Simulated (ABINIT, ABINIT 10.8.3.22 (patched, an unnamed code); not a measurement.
# Quasiparticle gap of RbCaH3 (Pm-3m) in ABINIT

Aim: the G0W0 gap of RbCaH3 (Pm-3m) on LDA, step by step.

Program: ABINIT 10.8.3.22 (patched build). Level of theory: LDA and many-body steps on it, plane waves. Results are calculated unless marked as measured.

**1. The structure**

It takes space group Pm-3m (No. 221, cubic). The conventional cell has a = 4.547 Å, b = 4.547 Å, c = 4.547 Å, α = 90.00°, β = 90.00°, γ = 90.00°. Nearest to Rb lie 12 H at 3.22 Å. Nearest to Ca lie 6 H at 2.27 Å. Nearest to H lie 2 Ca at 2.27 Å and 8 H at 3.22 Å and 4 Rb at 3.22 Å. Farther neighbours are not listed.

Structure file:

```cif
data_structure
_symmetry_space_group_name_H-M 'Pm-3m'
_symmetry_Int_Tables_number 221
_cell_length_a 4.5470
_cell_length_b 4.5470
_cell_length_c 4.5470
_cell_angle_alpha 90.000
_cell_angle_beta 90.000
_cell_angle_gamma 90.000
_cell_volume 94.01
loop_
_atom_site_label
_atom_site_type_symbol
_atom_site_symmetry_multiplicity
_atom_site_Wyckoff_symbol
_atom_site_fract_x
_atom_site_fract_y
_atom_site_fract_z
_atom_site_occupancy
Rb1 Rb 1 a 0.00000 0.00000 0.00000 1
Ca1 Ca 1 b 0.50000 0.50000 0.50000 1
H1 H 3 c 0.00000 0.50000 0.50000 1
```

The cell and positions come from the Crystallography Open Database and are kept as given unless a step says otherwise.

**2. Ground state**

This step: ABINIT 10.8.3.22 (patched build); DFT, LDA, plane waves, norm-conserving pseudopotentials.

The ground-state density comes first.

Contents of run.abi:

```
acell 3*1.0 Angstrom
rprim 
  4.547000000000 0.000000000000 0.000000000000
  0.000000000000 4.547000000000 0.000000000000
  0.000000000000 0.000000000000 4.547000000000
ntypat 3
znucl 37 20 1
natom 5
typat 1 2 3 3 3
xred 
  0.000000000000 0.000000000000 0.000000000000
  0.500000000000 0.500000000000 0.500000000000
  0.000000000000 0.500000000000 0.500000000000
  0.500000000000 0.000000000000 0.500000000000
  0.500000000000 0.500000000000 0.000000000000
pp_dirpath "pseudos"
pseudos "Rb.upf, Ca.upf, H.upf"
ecut 31
ngkpt 4 4 4
nshiftk 1
shiftk 0 0 0
kptopt 1
chksymbreak 0
nband 17
occopt 1
tolvrs 1e-10
nstep 60
prtwf 0
optforces 0
optstress 0
indata_prefix "in"
outdata_prefix "out"
tmpdata_prefix "tmp"
```

The run is started by

```bash
$ abinit run.abi > log
```

Numbers of over 12 decimals in the logs are rounded to 6 here.

Output:

```text
.Version 10.8.3.22 of ABINIT. v10.8.2 released Aug 2026.

 Symmetries : space group Pm -3 m (#221); Bravais cP (primitive cubic)
================================================================================
 Values of the parameters that define the memory need of the present run
     intxc =       0    ionmov =       0      iscf =       7    lmnmax =       6
     lnmax =       6     mgfft =      45  mpssoang =       3    mqgrid =    3001
     natom =       5  nloc_mem =       1    nspden =       1   nspinor =       1
    nsppol =       1      nsym =      48    n1xccc =    2501    ntypat =       3
    occopt =       1   xclevel =       1
-    mband =          17        mffmem =           1         mkmem =          10
       mpw =        5244          nfft =       91125          nkpt =          10
================================================================================
  Rough estimation (10% accuracy) of disk space for files :
================================================================================

--------------------------------------------------------------------------------
------------- Echo of variables that govern the present computation ------------
--------------------------------------------------------------------------------
 -outvars: echo values of preprocessed input variables --------
            acell      1.8897261259E+00  1.8897261259E+00  1.8897261259E+00 Bohr

      chksymbreak           0
             ecut      3.10000000E+01 Hartree
-          fftalg         112

              ixc       -1012
              kpt      0.00000000E+00  0.00000000E+00  0.00000000E+00
                       2.50000000E-01  0.00000000E+00  0.00000000E+00
                       5.00000000E-01  0.00000000E+00  0.00000000E+00
                       2.50000000E-01  2.50000000E-01  0.00000000E+00
                       5.00000000E-01  2.50000000E-01  0.00000000E+00
                       5.00000000E-01  5.00000000E-01  0.00000000E+00
                       2.50000000E-01  2.50000000E-01  2.50000000E-01
                       5.00000000E-01  2.50000000E-01  2.50000000E-01
                       5.00000000E-01  5.00000000E-01  2.50000000E-01
                       5.00000000E-01  5.00000000E-01  5.00000000E-01
         kptrlatt        4    0    0      0    4    0      0    0    4
          kptrlen      3.43703388E+01
P           mkmem          10
            natom           5
            nband          17
            ngfft          45      45      45
             nkpt          10
            nstep          60
             nsym          48
           ntypat           3
              occ      2.000000  2.000000  2.000000  2.000000  2.000000  2.000000
                       2.000000  2.000000  2.000000  2.000000  2.000000  0.000000
                       0.000000  0.000000  0.000000  0.000000  0.000000
        optforces           0
        optstress           0
            prtwf           0
            rprim      4.5470000000E+00  0.0000000000E+00  0.0000000000E+00
                       0.0000000000E+00  4.5470000000E+00  0.0000000000E+00
[...]
spgroup         221

           tolvrs      1.00000000E-10

             xred      0.0000000000E+00  0.0000000000E+00  0.0000000000E+00
[...]
znucl       37.00000   20.00000    1.00000

================================================================================

 chkinp: Checking input parameters for consistency.

================================================================================
== DATASET  1 ==================================================================
-   mpi_nproc: 1, omp_nthreads: -1 (-1 if OMP is not activated)

--- !DatasetInfo
iteration_state: {dtset: 1, }
dimensions: {natom: 5, nkpt: 10, mband: 17, nsppol: 1, nspinor: 1, nspden: 1, mpw: 5244, }
cutoff_energies: {ecut:  31.0, pawecutdg:  -1.0, }
electrons: {nelect:   2.20000000E+01, charge:   0.00000000E+00, occopt:   1.00000000E+00, tsmear:   1.00000000E-02, }

 Real(R)+Recip(G) space primitive vectors, cartesian coordinates (Bohr,Bohr^-1):
 R(1)=  8.5925847  0.0000000  0.0000000  G(1)=  0.1163794  0.0000000  0.0000000
 R(2)=  0.0000000  8.5925847  0.0000000  G(2)=  0.0000000  0.1163794  0.0000000
 R(3)=  0.0000000  0.0000000  8.5925847  G(3)=  0.0000000  0.0000000  0.1163794
 Unit cell volume ucvol=  6.3441211E+02 bohr^3
 Angles (23,13,12)=  9.00000000E+01  9.00000000E+01  9.00000000E+01 degrees

 getcut: wavevector=  0.0000  0.0000  0.0000  ngfft=  45  45  45
         ecut(hartree)=     31.000   => boxcut(ratio)=   2.04307

--- Pseudopotential description ------------------------------------------------
- Rb Generated using ONCVPSP code by D. R. Hamann
- 37.00000   9.00000  180309                  znucl, zion, pspdat
12 -1012 2 -1 2226                            pspcod,pspxc,lmax,lloc,mmax
     nproj     2     2     2
  pspatm : epsatm=   34.43095479
         --- l  ekb(1:nproj) -->
[...]
pspatm: atomic psp has been read  and splines computed

- Ca Generated using ONCVPSP code by D. R. Hamann
- 20.00000  10.00000  180309                  znucl, zion, pspdat
12 -1012 2 -1 1724                            pspcod,pspxc,lmax,lloc,mmax
     nproj     2     2     2
  pspatm : epsatm=   12.51424511
         --- l  ekb(1:nproj) -->
[...]
pspatm: atomic psp has been read  and splines computed

- H Generated using ONCVPSP code by D. R. Hamann
-  1.00000   1.00000  180309                  znucl, zion, pspdat
12 -1012 1 -1 1180                            pspcod,pspxc,lmax,lloc,mmax
     nproj     2     1     0
  pspatm : epsatm=    0.35439867
         --- l  ekb(1:nproj) -->
[...]
1   -0.275071
 pspatm: atomic psp has been read  and splines computed

   1.05618471E+03                                ecore*ucvol(ha*bohr**3)
--------------------------------------------------------------------------------

_setup2: Arith. and geom. avg. npw (full set) are    5232.297    5232.279

================================================================================

--- !BeginCycle
iteration_state: {dtset: 1, }
solver: {iscf: 7, nstep: 60, nline: 4, wfoptalg: 0, }
tolerances: {tolvrs: 1.00E-10, }

     iter   Etot(hartree)      deltaE(h)  residm     vres2
 ETOT  1  -67.507487728033    -6.751E+01 5.297E-02 2.520E+02
 ETOT  2  -67.577565480936    -7.008E-02 1.995E-02 2.932E+01
 ETOT  3  -67.579504985599    -1.940E-03 6.594E-02 6.108E+00
 ETOT  4  -67.579807081556    -3.021E-04 1.327E-03 1.256E-01
 ETOT  5  -67.579818444907    -1.136E-05 2.720E-04 2.940E-03
 ETOT  6  -67.579818808999    -3.641E-07 3.859E-04 1.409E-04
 ETOT  7  -67.579818825316    -1.632E-08 1.179E-04 1.209E-06
 ETOT  8  -67.579818825476    -1.596E-10 1.671E-04 1.747E-08
 ETOT  9  -67.579818825480    -4.476E-12 1.229E-04 3.715E-10
 ETOT 10  -67.579818825481    -1.378E-12 1.836E-04 1.571E-11

 At SCF step   10       vres2   =  1.57E-11 < tolvrs=  1.00E-10 =>converged.

--- !ResultsGS
iteration_state: {dtset: 1, }
comment   : Summary of ground state results
lattice_vectors:
- [  8.5925847,   0.0000000,   0.0000000, ]
- [  0.0000000,   8.5925847,   0.0000000, ]
- [  0.0000000,   0.0000000,   8.5925847, ]
lattice_lengths: [   8.59258,    8.59258,    8.59258, ]
lattice_angles: [ 90.000,  90.000,  90.000, ] # degrees, (23, 13, 12)
lattice_volume:   6.3441211E+02
convergence: {deltae: -1.378E-12, res2:  1.571E-11, residm:  1.836E-04, diffor:  0.000E+00, }
etotal    :  -6.75798188E+01
entropy   :   0.00000000E+00
fermie    :  -6.52540829E-03
cartesian_stress_tensor: null
pressure_GPa: null
xred      :
- [  0.0000E+00,   0.0000E+00,   0.0000E+00, Rb]
- [  5.0000E-01,   5.0000E-01,   5.0000E-01, Ca]
- [  0.0000E+00,   5.0000E-01,   5.0000E-01,  H]
- [  5.0000E-01,   0.0000E+00,   5.0000E-01,  H]
- [  5.0000E-01,   5.0000E-01,   0.0000E+00,  H]
cartesian_forces: null
force_length_stats: {min: null, max: null, mean: null, }

 Integrated electronic density in atomic spheres:
 ------------------------------------------------
 Atom  Sphere_radius  Integrated_density
[...]
================================================================================

 ----iterations are completed or convergence reached----

 Mean square residual over all n,k,spin=   20.241E-07; max=  18.358E-05
 reduced coordinates (array xred) for    5 atoms
       0.000000000000      0.000000000000      0.000000000000
       0.500000000000      0.500000000000      0.500000000000
       0.000000000000      0.500000000000      0.500000000000
       0.500000000000      0.000000000000      0.500000000000
       0.500000000000      0.500000000000      0.000000000000
 rms dE/dt=  0.0000E+00; max dE/dt=  0.0000E+00; dE/dt below (all hartree)
    1       0.000000000000      0.000000000000      0.000000000000
    2       0.000000000000      0.000000000000      0.000000000000
    3       0.000000000000      0.000000000000      0.000000000000
    4       0.000000000000      0.000000000000      0.000000000000
    5       0.000000000000      0.000000000000      0.000000000000

 cartesian coordinates (angstrom) at end:
    1      0.000000     0.000000     0.000000
    2      2.273500     2.273500     2.273500
    3      0.000000     2.273500     2.273500
    4      2.273500     0.000000     2.273500
    5      2.273500     2.273500     0.000000
 length scales=  1.889726125908  1.889726125908  1.889726125908 bohr
              =  1.000000000000  1.000000000000  1.000000000000 angstroms
 prteigrs : about to open file out_EIG
 Fermi (or HOMO) energy (hartree) =  -0.00653   Average Vxc (hartree)=  -0.30501
 Eigenvalues (hartree) for nkpt=  10  k points:
 kpt#   1, nband= 17, wtk=  0.01563, kpt=  0.0000  0.0000  0.0000 (reduced coord)
  -1.41121   -0.93480   -0.72233   -0.72233   -0.72233   -0.34883   -0.34883   -0.34883
  -0.10962   -0.01995   -0.01995    0.21017    0.21017    0.21017    0.25867    0.25870
   0.26149
 prteigrs : prtvol=0 or 1, do not print more k-points.

--- !EnergyTerms
iteration_state     : {dtset: 1, }
comment             : Components of total free energy in Hartree
kinetic             :  2.20551731399630E+01
hartree             :  1.49536679153449E+01
xc                  : -1.52821203974081E+01
Ewald energy        : -4.11470160702013E+01
psp_core            :  1.66482431963364E+00
local_psp           : -5.15301489593952E+01
non_local_psp       :  1.70580122658162E+00
total_energy        : -6.75798188254814E+01
total_energy_eV     : -1.83894055249359E+03
band_energy         : -1.13147495156422E+01

== END DATASET(S) ==============================================================
================================================================================

 -outvars: echo values of variables after computation  --------
           etotal     -6.7579818825E+01
            nband          17
             nkpt          10
          spgroup         221
 [... the other variables as echoed above ...]

 Calculation completed.
```

It took 39 s on 1 MPI rank of Arm Neoverse N1, shared host; peak memory 0.08 GiB.

Numbers from this step:

```
total energy               : -1838.9406 eV
gap                        : 2.932 eV
k of the valence top       : 0.5, 0.5, 0
k of the conduction bottom : 0.5, 0.5, 0
least direct gap           : 2.932 eV
```

The gap is direct, at (0.500, 0.500, 0.000).

**3. Empty states on the mesh, 2×2×2 mesh, 61 bands**

The sums over transitions need many empty states on a uniform mesh; this step solves for them.

Edit run.abi of step 2 so:

```diff
@@ -18,3 +18,3 @@
 ecut 31
-ngkpt 4 4 4
+ngkpt 2 2 2
 nshiftk 1
@@ -23,9 +23,10 @@
 chksymbreak 0
-nband 17
-occopt 1
-tolvrs 1e-10
+iscf -2
+irdden 1
+istwfk *1
+nband 61
+nbdbuf 4
+tolwfr 1e-09
 nstep 60
-prtwf 0
-optforces 0
-optstress 0
+prtvol 0
 indata_prefix "in"
```

The run is started by

```bash
$ abinit run.abi > log
```

Output:

```text
.Version 10.8.3.22 of ABINIT. v10.8.2 released Aug 2026.

 Symmetries : space group Pm -3 m (#221); Bravais cP (primitive cubic)
[... echo of the input left out ...]
== DATASET  1 ==================================================================
-   mpi_nproc: 1, omp_nthreads: -1 (-1 if OMP is not activated)

--- !DatasetInfo
iteration_state: {dtset: 1, }
dimensions: {natom: 5, nkpt: 4, mband: 61, nsppol: 1, nspinor: 1, nspden: 1, mpw: 5248, }
cutoff_energies: {ecut:  31.0, pawecutdg:  -1.0, }
electrons: {nelect:   2.20000000E+01, charge:   0.00000000E+00, occopt:   1.00000000E+00, tsmear:   1.00000000E-02, }

 Real(R)+Recip(G) space primitive vectors, cartesian coordinates (Bohr,Bohr^-1):
 R(1)=  8.5925847  0.0000000  0.0000000  G(1)=  0.1163794  0.0000000  0.0000000
 R(2)=  0.0000000  8.5925847  0.0000000  G(2)=  0.0000000  0.1163794  0.0000000
 R(3)=  0.0000000  0.0000000  8.5925847  G(3)=  0.0000000  0.0000000  0.1163794
 Unit cell volume ucvol=  6.3441211E+02 bohr^3
 Angles (23,13,12)=  9.00000000E+01  9.00000000E+01  9.00000000E+01 degrees

 getcut: wavevector=  0.0000  0.0000  0.0000  ngfft=  45  45  45
         ecut(hartree)=     31.000   => boxcut(ratio)=   2.04307

--- Pseudopotential description ------------------------------------------------
- Rb Generated using ONCVPSP code by D. R. Hamann
- 37.00000   9.00000  180309                  znucl, zion, pspdat
12 -1012 2 -1 2226                            pspcod,pspxc,lmax,lloc,mmax
     nproj     2     2     2
  pspatm : epsatm=   34.43095479
         --- l  ekb(1:nproj) -->
             0    9.016699   -0.508289
             1    3.217695   -0.387021
             2    1.152608   -1.054299
 pspatm: atomic psp has been read  and splines computed

- Ca Generated using ONCVPSP code by D. R. Hamann
- 20.00000  10.00000  180309                  znucl, zion, pspdat
12 -1012 2 -1 1724                            pspcod,pspxc,lmax,lloc,mmax
     nproj     2     2     2
  pspatm : epsatm=   12.51424511
         --- l  ekb(1:nproj) -->
[...]
pspatm: atomic psp has been read  and splines computed

- H Generated using ONCVPSP code by D. R. Hamann
-  1.00000   1.00000  180309                  znucl, zion, pspdat
12 -1012 1 -1 1180                            pspcod,pspxc,lmax,lloc,mmax
     nproj     2     1     0
  pspatm : epsatm=    0.35439867
         --- l  ekb(1:nproj) -->
[...]
1   -0.275071
 pspatm: atomic psp has been read  and splines computed

--------------------------------------------------------------------------------

================================================================================
 prteigrs : about to open file out_EIG
 Non-SCF case, kpt    1 (  0.00000  0.00000  0.00000), residuals and eigenvalues=
  3.15E-10  2.27E-10  5.45E-11  5.38E-10  7.53E-10  2.37E-10  3.38E-10  6.58E-10
  4.38E-10  5.67E-10  8.73E-10  2.71E-10  3.50E-10  6.45E-10  1.90E-10  8.54E-10
  8.75E-10  2.77E-10  6.78E-10  4.71E-10  2.28E-10  9.94E-10  1.17E-10  3.77E-10
[...]
7.08E-10  4.63E-07  1.03E-05  1.92E-05  1.19E-04
 -1.4112E+00 -9.3480E-01 -7.2233E-01 -7.2233E-01 -7.2233E-01 -3.4883E-01
 -3.4883E-01 -3.4883E-01 -1.0962E-01 -1.9952E-02 -1.9952E-02  2.1017E-01
  2.1017E-01  2.1017E-01  2.5867E-01  2.5867E-01  2.5867E-01  2.6152E-01
[...]
1.0292E+00  1.0292E+00  1.0741E+00  1.0741E+00  1.0741E+00  1.1262E+00
  1.1262E+00  1.1262E+00  1.1457E+00  1.1760E+00  1.1760E+00  1.2119E+00
  1.2122E+00
 prteigrs : prtvol=0 or 1, do not print more k-points.

--- !ResultsGS
iteration_state: {dtset: 1, }
comment   : Summary of ground state results
lattice_vectors:
- [  8.5925847,   0.0000000,   0.0000000, ]
- [  0.0000000,   8.5925847,   0.0000000, ]
- [  0.0000000,   0.0000000,   8.5925847, ]
lattice_lengths: [   8.59258,    8.59258,    8.59258, ]
lattice_angles: [ 90.000,  90.000,  90.000, ] # degrees, (23, 13, 12)
lattice_volume:   6.3441211E+02
convergence: {deltae:  0.000E+00, res2:  0.000E+00, residm:  9.944E-10, diffor:  0.000E+00, }
etotal    :  -6.75798188E+01
entropy   :   0.00000000E+00
fermie    :  -6.52540829E-03
cartesian_stress_tensor: null
pressure_GPa: null
xred      :
- [  0.0000E+00,   0.0000E+00,   0.0000E+00, Rb]
- [  5.0000E-01,   5.0000E-01,   5.0000E-01, Ca]
- [  0.0000E+00,   5.0000E-01,   5.0000E-01,  H]
- [  5.0000E-01,   0.0000E+00,   5.0000E-01,  H]
- [  5.0000E-01,   5.0000E-01,   0.0000E+00,  H]
cartesian_forces: null
force_length_stats: {min: null, max: null, mean: null, }

 Integrated electronic density in atomic spheres:
 ------------------------------------------------
 Atom  Sphere_radius  Integrated_density
[...]
================================================================================

 ----iterations are completed or convergence reached----

 Mean square residual over all n,k,spin=   50.544E-11; max=  99.436E-11
 reduced coordinates (array xred) for    5 atoms
[...]
0.500000000000      0.000000000000      0.500000000000
       0.500000000000      0.500000000000      0.000000000000

 cartesian coordinates (angstrom) at end:
    1      0.000000     0.000000     0.000000
    2      2.273500     2.273500     2.273500
    3      0.000000     2.273500     2.273500
    4      2.273500     0.000000     2.273500
    5      2.273500     2.273500     0.000000
 length scales=  1.889726125908  1.889726125908  1.889726125908 bohr
              =  1.000000000000  1.000000000000  1.000000000000 angstroms
 prteigrs : about to open file out_EIG
 Eigenvalues (hartree) for nkpt=   4  k points:
 kpt#   1, nband= 61, wtk=  0.12500, kpt=  0.0000  0.0000  0.0000 (reduced coord)
[...]
0.80697    0.94472    0.95704    0.95704    0.95704    0.98665    0.98665    0.98665
   1.02917    1.02917    1.07407    1.07407    1.07407    1.12621    1.12621    1.12621
   1.14571    1.17599    1.17600    1.21191    1.21223
 prteigrs : prtvol=0 or 1, do not print more k-points.

== END DATASET(S) ==============================================================
================================================================================

 -outvars: echo values of variables after computation  --------
            nband          61
             nkpt           4
          spgroup         221
 [... the other variables as echoed above ...]

 Calculation completed.
```

The job ended after 48 s (1 MPI rank; peak memory 0.09 GiB).

This step gave:

| Quantity | Value |
| --- | --- |
| gap | 2.932 eV |
| k of the valence top | 0.5, 0.5, 0 |
| k of the conduction bottom | 0.5, 0.5, 0 |
| least direct gap | 2.932 eV |
| k points computed | 4 |
| lowest point of the top converged band, above the valence top | 30.14 eV |

On this mesh the gap is 2.932 eV.

[end of part 1 of 2]

[Paths, hosts, dates, memory and timing lines, banners, echoed tables and standing remarks are left out of the program output.]

[Logs are printed without paths, hosts, clocks, repeated set-up lines and the standing remarks that a program may print on its own settings, such as how far it seeks lower states.]

[Runs of the session that timed out or met a known fault of the program may be left out.]

[Hosts, paths, dates, database ids (printed as entryN), source tags and the programs' standing remarks are cut or masked in the printed files.]

[G0W0 gaps are taken among the corrected bands and points alone; a level outside them can change the order at an edge.]

[Where the unnamed code stands beside ABINIT at settings called matched, ABINIT's density can come from a denser mesh and the files from another edition; pairs whose starting gaps differed by over 0.03 eV were left out, so agreement reads better than it is.]
